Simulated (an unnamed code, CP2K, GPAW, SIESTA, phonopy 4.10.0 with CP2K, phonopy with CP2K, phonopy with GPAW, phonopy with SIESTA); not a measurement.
# GaAs (F-43m): modes at Γ in several programs, part 2 of 2

Aim: the zone-centre modes of GaAs (F-43m) from the forces on displaced atoms, in more than one program.

unnamed code; DFT LDA, scalar-relativistic, plane waves, PAW (first level; the others are named where they enter).

So far, highest optical zone-centre mode (no LO-TO term) (cm⁻¹): step 5 (linear response in the unnamed code, LDA) 269; step 7 (force constants by phonopy, GPAW LDA) 280; step 11 (force constants by phonopy, SIESTA LDA DZP (own cell)) 285.

### Step 13. Forces on displaced atoms, CP2K LDA DZVP-MOLOPT-SR-GTH

Gaussian orbitals (DZVP-MOLOPT-SR-GTH) carry the states and a plane-wave grid the density; both limit the forces.

This step: DFT LDA, Gaussian and plane waves, DZVP-MOLOPT-SR-GTH basis, GTH pseudopotentials (CP2K 2026.2).

The input, forces.py:

```python
import os
import numpy as np
from ase.io import read, write
from ase.units import Rydberg
from ase.calculators.cp2k import CP2K
from glob import glob

INP = '''&FORCE_EVAL
 &DFT
  &XC
   &XC_FUNCTIONAL PADE
   &END
  &END
  &MGRID
   REL_CUTOFF 60
  &END
  &QS
   EPS_DEFAULT 1E-12
  &END
  &KPOINTS
   SCHEME MONKHORST-PACK 12 12 12
   GAMMA_CENTERED T
  &END
  &SCF
   EPS_SCF 2E-8
   SCF_GUESS ATOMIC
   ADDED_MOS 8
   &DIAGONALIZATION
   &END
   &MIXING
    METHOD BROYDEN_MIXING
    ALPHA 0.2
    NBUFFER 10
   &END
   &SMEAR
    METHOD FERMI_DIRAC
    ELECTRONIC_TEMPERATURE 300
   &END
  &END
 &END
&END'''

def calculator(label):
    return CP2K(command='mpirun -n 4 cp2k.psmp -s', label=label, xc=None, basis_set='DZVP-MOLOPT-SR-GTH', basis_set_file='BASIS_MOLOPT',
                potential_file='GTH_POTENTIALS', pseudo_potential='GTH-PADE', cutoff=1200 * Rydberg, max_scf=200,
                stress_tensor=False, print_level='MEDIUM', inp=INP)

forces = []
for name in sorted(glob('POSCAR-*')):
    atoms = read(name, format='vasp')
    atoms.calc = calculator(name.replace('POSCAR', 'disp'))
    forces.append(atoms.get_forces())
    print(name, 'energy', round(atoms.get_potential_energy(), 6), 'eV  largest force', round(float(abs(forces[-1]).max()), 5), 'eV/A', flush=True)
    atoms.calc.close()
np.save('forces.npy', np.array(forces))
```

The input, POSCAR:

```
Ga As
 1.0000000000000000
    -2.8015501434180052    0.0000000000000000    2.8015501434180052
    -0.0000000000000000    2.8015501434180052    2.8015501434180052
    -2.8015501434180052    2.8015501434180052    0.0000000000000000
 Ga  As 
   1   1
Direct
 -0.0000000000000000 -0.0000000000000000  0.0000000000000000
  0.2500000000000000  0.2500000000000000  0.2499999999999999
```

The input, displace.py:

```python
import phonopy
from phonopy.interface.calculator import read_crystal_structure, write_supercells_with_displacements

cell, info = read_crystal_structure('POSCAR', interface_mode='vasp')
ph = phonopy.Phonopy(cell, supercell_matrix=[1, 1, 1], primitive_matrix='P')
ph.generate_displacements(distance=0.01)
write_supercells_with_displacements('vasp', ph.supercell, ph.supercells_with_displacements)
ph.save('phonopy_disp.yaml')
print(len(ph.supercells_with_displacements), 'displaced supercells of', len(ph.supercell), 'atoms')
```

The run is started by

```sh
$ python displace.py
$ python forces.py
```

Hardware: 4 MPI ranks of AMD EPYC 7R13 (Zen 3), shared host.

Numbers from this step:

```
net force left over, by displaced cell : 8.00e-5, 0 eV/Å
```

The largest force component is 0.071 eV/Å.

### Step 14. From forces to phonons, CP2K LDA DZVP-MOLOPT-SR-GTH

The input, phonons.py:

```python
import numpy as np
import phonopy

ph = phonopy.load('phonopy_disp.yaml', produce_fc=False, is_nac=False)
f = np.load('forces.npy')
ph.forces = f - f.mean(axis=1, keepdims=True)
ph.produce_force_constants()
ph.symmetrize_force_constants()
ph.run_qpoints([[0, 0, 0]])
print('THz', np.round(ph.qpoints.frequencies[0], 3))
ph.set_irreps([0, 0, 0], degeneracy_tolerance=0.05)
ph.show_irreps()
```

The run is started by

```sh
$ python phonons.py
```

Numbers from this step:

- highest optical zone-centre mode (no LO-TO term): 275.7 cm⁻¹
- lowest optical zone-centre mode: 275.7 cm⁻¹

No LO-TO term; unit eigenvectors of the mass-weighted matrix. Modes at Γ, with each element's share of the kinetic energy:

```csv
mode,frequency (cm⁻¹),symmetry,Ga %,As %
1,0.0,T2,48,52
2,0.0,T2,48,52
3,0.0,T2,48,52
4,275.7,T2,52,48
5,275.7,T2,52,48
6,275.7,T2,52,48
```

The highest optical mode goes from 269 cm⁻¹ in the first level to 276 cm⁻¹ in the same cell.

### Step 15. Side by side: unnamed-code LDA and CP2K LDA DZVP-MOLOPT-SR-GTH 1200

Numbers from this step:

* root-mean-square difference: 7 cm⁻¹
* largest difference: 7 cm⁻¹

Optical modes, paired by symmetry label. Frequencies side by side, by row:

```csv
q (reciprocal lattice),mode,unnamed-code LDA (cm⁻¹),CP2K LDA DZVP-MOLOPT-SR-GTH 1200 (cm⁻¹)
0 0 0,4,268.7,275.7
0 0 0,5,268.7,275.7
0 0 0,6,268.7,275.7
```

The largest difference on the solved modes is 7.0 cm⁻¹, 2.6 % of the first level's highest frequency, on a mode that goes from 269 to 276 cm⁻¹.

### Step 16. The ladder

Results are set side by side.

Optical modes at the zone centre, no LO-TO term. Levels:

```csv
level,volume (Å³/atom),highest (cm⁻¹),median (cm⁻¹),lowest optical (cm⁻¹),imaginary modes,CPU time (s)
unnamed-code LDA,21.99,268.7,268.7,268.7,0,199
GPAW LDA 400,21.99,279.5,279.5,279.5,0,-
SIESTA LDA DZP (own cell),22.38,285.5,285.5,285.5,0,-
CP2K LDA DZVP-MOLOPT-SR-GTH 1200,21.99,275.7,275.7,275.7,0,-
```

The highest mode spans 268.7 to 285.5 cm⁻¹ over the rows.

### Step 17. Summary of results

```yaml
space_group_after_relaxation: F-43m
volume_per_atom: 22.0 Å³
gap_on_the_k_mesh: 0.487 eV
highest_and_lowest_optical_mode_dft_lda: 269 and 269 cm⁻¹
highest_and_lowest_optical_mode_gpaw_lda_400: 280 and 280 cm⁻¹
highest_and_lowest_optical_mode_siesta_lda_dzp_own_cell: 286 and 286 cm⁻¹
highest_and_lowest_optical_mode_cp2k_lda_dzvp_molopt_sr_gth_1200: 276 and 276 cm⁻¹
highest_optical_zone_centre_mode_no_lo_to_term_first_level: 268.7 cm⁻¹
```

What this shows: With unnamed-code LDA the optical modes of GaAs at the zone centre lie at 269 cm⁻¹, so it is stable at Γ. Without the LO-TO term the highest polar mode is the transverse one. In the first level's cell, CP2K LDA DZVP-MOLOPT-SR-GTH 1200 misses unnamed-code LDA by 2.6 %, and GPAW LDA 400, the farthest, misses it by 4.0 % of its highest frequency (root mean square). Each in its own relaxed cell, SIESTA LDA DZP misses unnamed-code LDA by 6.3 % of its highest frequency (root mean square). Of the further levels GPAW LDA 400 and CP2K LDA DZVP-MOLOPT-SR-GTH 1200 stand closest, 1.4 % apart by the same measure, nearer to each other than either is to the first; both take finite shifts, while the first is linear response. The unnamed code's log warns that its response is not converged in the k mesh. No row of the table has an imaginary mode at the zone centre; other wavevectors were not solved. No LO-TO term was added to the displaced-cell results, so polar modes near Γ lack their splitting. These are harmonic frequencies at zero temperature: anharmonic shifts and linewidths and thermal expansion are left out. The unnamed code's log warns that force constants on this k mesh are to be taken as unconverged.

Calculation against experiment:

| quantity | measured | LDA | LDA PseudoDojo norm-conserving, SIESTA |
| --- | --- | --- | --- |
| lattice constant a (Å) | 5.653 | 5.603 (-0.9 %) | 5.636 (-0.3 %) |
| band gap (direct gap) (eV) | 1.412 | 0.49 (-0.92 eV) | - |

Measured values from pmc:9457441 (2022) and arxiv:0805.2212 (2008).

**Verdict.** The lattice constant a is off by -0.9 % at LDA: fair agreement. Of the levels listed, nearest comes LDA PseudoDojo norm-conserving, SIESTA (-0.3 %). The band gap is off by -0.92 eV: a clear miss. Local and semilocal functionals usually give gaps below the measured ones. Zero-point and thermal motion shift the measured gap. The grades are ours: good and fair within 0.7 and 1.5 % for the lattice constant a. Zero-point motion and thermal expansion are not in the computed lattice constants. Limits of convergence are named above.

[Host names and launcher messages were left out of these logs when they were recorded.]

[Logs are printed without paths, hosts, clocks, repeated set-up lines and the standing remarks that a program may print on its own settings, such as how far it seeks lower states.]

[Hosts, paths, dates, database ids (printed as entryN), source tags and the programs' standing remarks are cut or masked in the printed files.]
